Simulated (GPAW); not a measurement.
# Local fields in the dielectric function of MgS (Niningerite), part 2 of 2

Aim: the dielectric function of MgS (Niningerite), with and without local fields.

GPAW 26.7.0; LDA and many-body steps on it, plane waves.

So far. Step 3 (RPA response): The static value is 5.32. Step 4 (ALDA response): The static value is 5.55.

**5. RPA response, local-field cutoff (8×8×8 mesh, 46 bands, screening to 100 eV, broadening 0.2 eV)**

This step: linear response, RPA, on LDA, plane waves, PAW.

run.py reads:

```python
import json
import numpy as np
from gpaw.mpi import world
from gpaw.response.df import DielectricFunction

df = DielectricFunction('full.gpw',
    ecut=100,
    nbands=46,
    eta=0.2,
    frequencies={'type': 'nonlinear', 'domega0': 0.05, 'omega2': 10.0},
    intraband=False,
    txt='df.txt')
res = {'optical': {}, 'eels': []}
for d in 'x':
    y0, y = df.get_dielectric_function(direction=d, xc='RPA', filename=None)
    res['optical'][d] = [y0.real, y0.imag, y.real, y.imag]
res['w'] = df.get_frequencies()
for q_c in [[0.5, 0, 0]]:
    res['eels'].append(df.get_eels_spectrum(q_c=q_c, xc='RPA', filename=None))

if world.rank == 0:
    with open('result.json', 'w') as f:
        json.dump(res, f, default=lambda x: x.tolist())
```

Launch:

```bash
$ mpirun -n 4 gpaw python run.py
```

Numbers of over 12 decimals in the logs are rounded to 6 here.

What it wrote:

```text
Using integrator: PointIntegrator
NonLinearFrequencyDescriptor(from 0.000 to 129.556 eV, 408 points)
Nonperiodic BCs:  [False False False]
Using integrator: PointIntegrator
NonLinearFrequencyDescriptor(from 0.000 to 129.556 eV, 408 points)
Nonperiodic BCs:  [False False False]

Calculating chi0 body with:
    Ground state adapter containing:
    Number of spins: 1
    Number of kpoints: 512
    Number of irreducible kpoints: 29
    Number of completely occupied states: 8
    Number of partially occupied states: 8
    Occupied states memory: 0.9765625 M / cpu

    Linear response parametrization:
    q_c: [0.0, 0.0, 0.0]
    Number of frequency points: 408
    Planewave cutoff: 100.0
    Number of bands: 46
    Number of planewaves: 65
    Broadening (eta): 0.2
    comm.size: 4
    kncomm.size: 4
    blockcomm.size: 1

    Memory estimate of potentially large arrays:
        chi0_wGG: 26.303101 M / cpu
Integrating chi0 body.

Symmetries of q_c:
    Direct symmetries (Uq -> q): 48
    Indirect symmetries (TUq -> q): 0
In total 48 allowed symmetries.

  [... matrices ...]
29 groups of equivalent kpoints. 94.3359375% reduction.

Integral kind: spectral function

Calculating chi0 optical extensions with:
    Ground state adapter containing:
    Number of spins: 1
    Number of kpoints: 512
    Number of irreducible kpoints: 29
    Number of completely occupied states: 8
    Number of partially occupied states: 8
    Occupied states memory: 0.9765625 M / cpu

    Linear response parametrization:
    Number of frequency points: 408
    Planewave cutoff: 100.0
    Number of bands: 46
    Number of planewaves: 65
    Broadening (eta): 0.2
Integrating chi0 head and wings.

Symmetries of q_c:
    Direct symmetries (Uq -> q): 48
    Indirect symmetries (TUq -> q): 0
In total 48 allowed symmetries.

  [... matrices ...]
29 groups of equivalent kpoints. 94.3359375% reduction.

Integral kind: spectral function wings

Calculating chi0 body with:
    Ground state adapter containing:
    Number of spins: 1
    Number of kpoints: 512
    Number of irreducible kpoints: 29
    Number of completely occupied states: 8
    Number of partially occupied states: 8
    Occupied states memory: 0.9765625 M / cpu

    Linear response parametrization:
    q_c: [0.5, 0.0, 0.0]
    Number of frequency points: 408
    Planewave cutoff: 100.0
    Number of bands: 46
    Number of planewaves: 76
    Broadening (eta): 0.2
    comm.size: 4
    kncomm.size: 4
    blockcomm.size: 1

    Memory estimate of potentially large arrays:
        chi0_wGG: 35.958984375 M / cpu
Integrating chi0 body.

Symmetries of q_c:
    Direct symmetries (Uq -> q): 12
    Indirect symmetries (TUq -> q): 0
In total 12 allowed symmetries.

  [... matrices ...]
65 groups of equivalent kpoints. 87.3046875% reduction.

Integral kind: spectral function
```

Run time: 4.7 s. Hardware: 4 MPI ranks of Arm Neoverse V2, shared host; peak memory 1.3 GiB.

This step gave:

```
ε at zero frequency           : 5.275
the same without local fields : 6.173
```

The static value is 5.28.

The ε₂ has structure finer than the step of the table below, so its rows give means over 2 eV, whole bins alone (the curve runs from 0 to 39.8 eV). Peaks (eV: height): xx, no local fields 5.8: 15.9, 7.2: 12.3; xx, local fields 5.8: 12.5, 7.4: 7.70.

RPA, broadening 0.2 eV. Table of ε₂ by photon energy; means over each step:

```csv
photon energy (eV),"xx, no local fields","xx, local fields"
2,0.164,0.132
4,2.72,2.16
6,10.7,8.17
8,8.02,6.05
10,2.91,2.96
12,1.22,1.81
14,0.526,0.896
16,0.359,0.483
18,0.222,0.291
20,0.200,0.309
22,0.119,0.209
24,0.0786,0.189
26,0.0424,0.161
28,0.0303,0.137
30,0.0207,0.0961
32,0.0146,0.0665
34,0.0169,0.0458
36,0.0160,0.0317
38,0.0130,0.0195
```

**6. RPA response, fewer bands (8×8×8 mesh, 10 bands, screening to 50 eV, broadening 0.2 eV)**

run.py: that of step 5 with these lines changed.

```diff
@@ -6,4 +6,4 @@
 df = DielectricFunction('full.gpw',
-    ecut=100,
-    nbands=46,
+    ecut=50,
+    nbands=10,
     eta=0.2,
@@ -17,3 +17,3 @@
 res['w'] = df.get_frequencies()
-for q_c in [[0.5, 0, 0]]:
+for q_c in []:
     res['eels'].append(df.get_eels_spectrum(q_c=q_c, xc='RPA', filename=None))
```

Launch:

```bash
$ mpirun -n 4 gpaw python run.py
```

What it wrote:

```text
Using integrator: PointIntegrator
NonLinearFrequencyDescriptor(from 0.000 to 81.981 eV, 374 points)
Nonperiodic BCs:  [False False False]
Using integrator: PointIntegrator
NonLinearFrequencyDescriptor(from 0.000 to 81.981 eV, 374 points)
Nonperiodic BCs:  [False False False]

Calculating chi0 body with:
    Ground state adapter containing:
    Number of spins: 1
    Number of kpoints: 512
    Number of irreducible kpoints: 29
    Number of completely occupied states: 8
    Number of partially occupied states: 8
    Occupied states memory: 0.9765625 M / cpu

[...]
Ground state adapter containing:
    Number of spins: 1
    Number of kpoints: 512
    Number of irreducible kpoints: 29
    Number of completely occupied states: 8
    Number of partially occupied states: 8
    Occupied states memory: 0.9765625 M / cpu

    Linear response parametrization:
    Number of frequency points: 374
    Planewave cutoff: 50.0
    Number of bands: 10
    Number of planewaves: 27
    Broadening (eta): 0.2
Integrating chi0 head and wings.

Symmetries of q_c:
    Direct symmetries (Uq -> q): 48
    Indirect symmetries (TUq -> q): 0
In total 48 allowed symmetries.

  [... matrices ...]
29 groups of equivalent kpoints. 94.3359375% reduction.

Integral kind: spectral function wings
```

Elapsed: 2.8 s, on 4 MPI ranks; peak memory 0.6 GiB.

This step gave:

```yaml
eps_at_zero_frequency: 4.800
the_same_without_local_fields: 5.237
```

**7. RPA response, scissors (8×8×8 mesh, 46 bands, screening to 50 eV, broadening 0.2 eV)**

run.py: that of step 6 with these lines changed.

```diff
@@ -7,3 +7,3 @@
     ecut=50,
-    nbands=10,
+    nbands=46,
     eta=0.2,
@@ -11,2 +11,3 @@
     intraband=False,
+    eshift=1.0,
     txt='df.txt')
```

Launch:

```bash
$ mpirun -n 4 gpaw python run.py
```

What it wrote:

```text
Using integrator: PointIntegrator
NonLinearFrequencyDescriptor(from 0.000 to 129.556 eV, 408 points)
Nonperiodic BCs:  [False False False]
Using integrator: PointIntegrator
NonLinearFrequencyDescriptor(from 0.000 to 129.556 eV, 408 points)
Nonperiodic BCs:  [False False False]

Calculating chi0 body with:
    Ground state adapter containing:
    Number of spins: 1
    Number of kpoints: 512
    Number of irreducible kpoints: 29
    Number of completely occupied states: 8
    Number of partially occupied states: 8
    Occupied states memory: 0.9765625 M / cpu

[...]
Ground state adapter containing:
    Number of spins: 1
    Number of kpoints: 512
    Number of irreducible kpoints: 29
    Number of completely occupied states: 8
    Number of partially occupied states: 8
    Occupied states memory: 0.9765625 M / cpu

    Linear response parametrization:
    Number of frequency points: 408
    Planewave cutoff: 50.0
    Number of bands: 46
    Number of planewaves: 27
    Broadening (eta): 0.2
Integrating chi0 head and wings.

Symmetries of q_c:
    Direct symmetries (Uq -> q): 48
    Indirect symmetries (TUq -> q): 0
In total 48 allowed symmetries.

  [... matrices ...]
29 groups of equivalent kpoints. 94.3359375% reduction.

Integral kind: spectral function wings
```

The job ended after 3.3 s (4 MPI ranks; peak memory 0.6 GiB).

This step gave:

```
ε at zero frequency           : 4.783
the same without local fields : 5.480
```

The static value is 4.78.

The ε₂ has structure finer than the step of the table below, so its rows give means over 1 eV, whole bins alone (the curve runs from 0 to 39.8 eV). Peaks (eV: height): xx, no local fields 6.8: 16.0, 8.2: 12.2; xx, local fields 6.8: 13.0, 8.4: 7.64.

RPA, broadening 0.2 eV. ε₂ against photon energy; means over each step:

```csv
photon energy (eV),"xx, no local fields","xx, local fields"
1,0.0353,0.0287
2,0.0818,0.0665
3,0.165,0.135
4,0.471,0.412
5,1.97,1.68
6,7.99,6.44
7,12.3,9.90
8,9.87,6.34
9,7.91,6.24
10,4.13,4.08
11,2.89,2.95
12,2.10,2.63
13,1.09,1.62
14,0.850,1.36
15,0.478,0.882
16,0.375,0.531
17,0.391,0.507
18,0.261,0.403
19,0.205,0.268
20,0.249,0.309
21,0.203,0.322
22,0.134,0.250
23,0.123,0.218
24,0.102,0.213
25,0.0780,0.201
26,0.0569,0.190
27,0.0388,0.172
28,0.0398,0.159
29,0.0286,0.137
30,0.0257,0.126
31,0.0213,0.0973
32,0.0162,0.0900
33,0.0143,0.0608
34,0.0176,0.0532
35,0.0158,0.0417
36,0.0170,0.0400
37,0.0156,0.0319
38,0.0156,0.0232
39,0.0127,0.0209
```

**8. RPA response, tetrahedron integration (8×8×8 mesh, 46 bands, screening to 50 eV, broadening 0.2 eV)**

run.py: that of step 7 with these lines changed.

```diff
@@ -11,3 +11,3 @@
     intraband=False,
-    eshift=1.0,
+    integrationmode='tetrahedron integration',
     txt='df.txt')
```

Launch:

```bash
$ mpirun -n 4 gpaw python run.py
```

What it wrote:

```text
Using integrator: TetrahedronIntegrator
NonLinearFrequencyDescriptor(from 0.000 to 129.556 eV, 408 points)
Nonperiodic BCs:  [False False False]
Using integrator: TetrahedronIntegrator
NonLinearFrequencyDescriptor(from 0.000 to 129.556 eV, 408 points)
Nonperiodic BCs:  [False False False]

Calculating chi0 body with:
    Ground state adapter containing:
    Number of spins: 1
    Number of kpoints: 512
    Number of irreducible kpoints: 29
    Number of completely occupied states: 8
    Number of partially occupied states: 8
    Occupied states memory: 0.9765625 M / cpu

[...]
Ground state adapter containing:
    Number of spins: 1
    Number of kpoints: 512
    Number of irreducible kpoints: 29
    Number of completely occupied states: 8
    Number of partially occupied states: 8
    Occupied states memory: 0.9765625 M / cpu

    Linear response parametrization:
    Number of frequency points: 408
    Planewave cutoff: 50.0
    Number of bands: 46
    Number of planewaves: 27
    Broadening (eta): 0.2
Integrating chi0 head and wings.

Symmetries of q_c:
    Direct symmetries (Uq -> q): 48
    Indirect symmetries (TUq -> q): 0
In total 48 allowed symmetries.

  [... matrices ...]
29 groups of equivalent kpoints. 94.3359375% reduction.
```

Wall time 4.3 s (4 MPI ranks); peak memory 0.93 GiB.

This step gave:

```yaml
eps_at_zero_frequency: 5.295
the_same_without_local_fields: 6.128
```

The static value is 5.30.

**9. RPA response, q off the mesh (8×8×8 mesh, 46 bands, screening to 30 eV, broadening 0.2 eV)**

run.py: that of step 8 with these lines changed.

```diff
@@ -6,3 +6,3 @@
 df = DielectricFunction('full.gpw',
-    ecut=50,
+    ecut=30,
     nbands=46,
@@ -11,3 +11,2 @@
     intraband=False,
-    integrationmode='tetrahedron integration',
     txt='df.txt')
@@ -18,3 +17,3 @@
 res['w'] = df.get_frequencies()
-for q_c in []:
+for q_c in [[0.137, 0, 0]]:
     res['eels'].append(df.get_eels_spectrum(q_c=q_c, xc='RPA', filename=None))
```

Launch:

```bash
$ mpirun -n 4 gpaw python run.py
```

What it wrote:

```text
Using integrator: PointIntegrator
NonLinearFrequencyDescriptor(from 0.000 to 129.556 eV, 408 points)
Nonperiodic BCs:  [False False False]
Using integrator: PointIntegrator
NonLinearFrequencyDescriptor(from 0.000 to 129.556 eV, 408 points)
Nonperiodic BCs:  [False False False]

Calculating chi0 body with:
    Ground state adapter containing:
    Number of spins: 1
    Number of kpoints: 512
    Number of irreducible kpoints: 29
    Number of completely occupied states: 8
    Number of partially occupied states: 8
    Occupied states memory: 0.9765625 M / cpu

[...]
Number of frequency points: 408
    Planewave cutoff: 30.0
    Number of bands: 46
    Number of planewaves: 15
    Broadening (eta): 0.2
    comm.size: 4
    kncomm.size: 4
    blockcomm.size: 1

    Memory estimate of potentially large arrays:
        chi0_wGG: 1.400757 M / cpu
Integrating chi0 body.

Symmetries of q_c:
    Direct symmetries (Uq -> q): 6
    Indirect symmetries (TUq -> q): 0
In total 6 allowed symmetries.

  [... matrices ...]
120 groups of equivalent kpoints. 76.5625% reduction.

Integral kind: spectral function

--- the script ended with ---
ValueError: Requested k-point is not on the grid. Please check that your q-points of interest are commensurate with the k-point grid.
```

The job ended after 13 s (4 MPI ranks; peak memory 0.87 GiB).

The run stopped with an error after 13 s.

The program's words: ValueError: Requested k-point is not on the grid. Please check that your q-points of interest are commensurate with the k-point grid.

The fault put into this input: q off the mesh.

**10. The runs together**

Times are wall times on 4 MPI ranks of Arm Neoverse V2, shared host, good to a factor of about two.

```
                                                                                                run  ε(0)  without local fields   time
                                                                                       RPA response  5.32                  6.17  7.4 s
                                                                                      ALDA response  5.55                  6.17  4.2 s
    RPA response, local-field cutoff (8×8×8 mesh, 46 bands, screening to 100 eV, broadening 0.2 eV)  5.28                  6.17  4.7 s
            RPA response, fewer bands (8×8×8 mesh, 10 bands, screening to 50 eV, broadening 0.2 eV)  4.80                  5.24  2.8 s
               RPA response, scissors (8×8×8 mesh, 46 bands, screening to 50 eV, broadening 0.2 eV)  4.78                  5.48  3.3 s
RPA response, tetrahedron integration (8×8×8 mesh, 46 bands, screening to 50 eV, broadening 0.2 eV)  5.30                  6.13  4.3 s
```

**11. Summary of results**

```yaml
rpa_response: ε(0) 5.32
alda_response: ε(0) 5.55
rpa_response_local_field_cutoff_8x8x8_mesh_46_bands_screening_to_100_ev_broadening_0p2_ev: ε(0) 5.28
rpa_response_fewer_bands_8x8x8_mesh_10_bands_screening_to_50_ev_broadening_0p2_ev: ε(0) 4.80
rpa_response_scissors_8x8x8_mesh_46_bands_screening_to_50_ev_broadening_0p2_ev: ε(0) 4.78
rpa_response_tetrahedron_integration_8x8x8_mesh_46_bands_screening_to_50_ev_broadening_0p2_ev: ε(0) 5.30
```

In words: In the optical limit the electronic ε(0) is 5.32, against 6.17 without local fields. ALDA response: ε(0) = 5.55. RPA response, local-field cutoff (8×8×8 mesh, 46 bands, screening to 100 eV, broadening 0.2 eV): ε(0) = 5.28. RPA response, fewer bands (8×8×8 mesh, 10 bands, screening to 50 eV, broadening 0.2 eV): ε(0) = 4.80. RPA response, scissors (8×8×8 mesh, 46 bands, screening to 50 eV, broadening 0.2 eV): ε(0) = 4.78. RPA response, tetrahedron integration (8×8×8 mesh, 46 bands, screening to 50 eV, broadening 0.2 eV): ε(0) = 5.30. ε(0) converges slowly with a Γ-centred mesh, and this one is not shown settled. Unless a shift is named, the levels are those of the density functional, and only a kernel with a long-range part can bind an exciton.

[Paths, hosts, dates, memory and timing lines, banners, echoed tables and standing remarks are left out of the program output.]

[Logs are printed without paths, hosts, clocks, repeated set-up lines and the standing remarks that a program may print on its own settings, such as how far it seeks lower states.]

[Runs of the session that timed out or met a known fault of the program may be left out.]

[Hosts, paths, dates, database ids (printed as entryN), source tags and the programs' standing remarks are cut or masked in the printed files.]
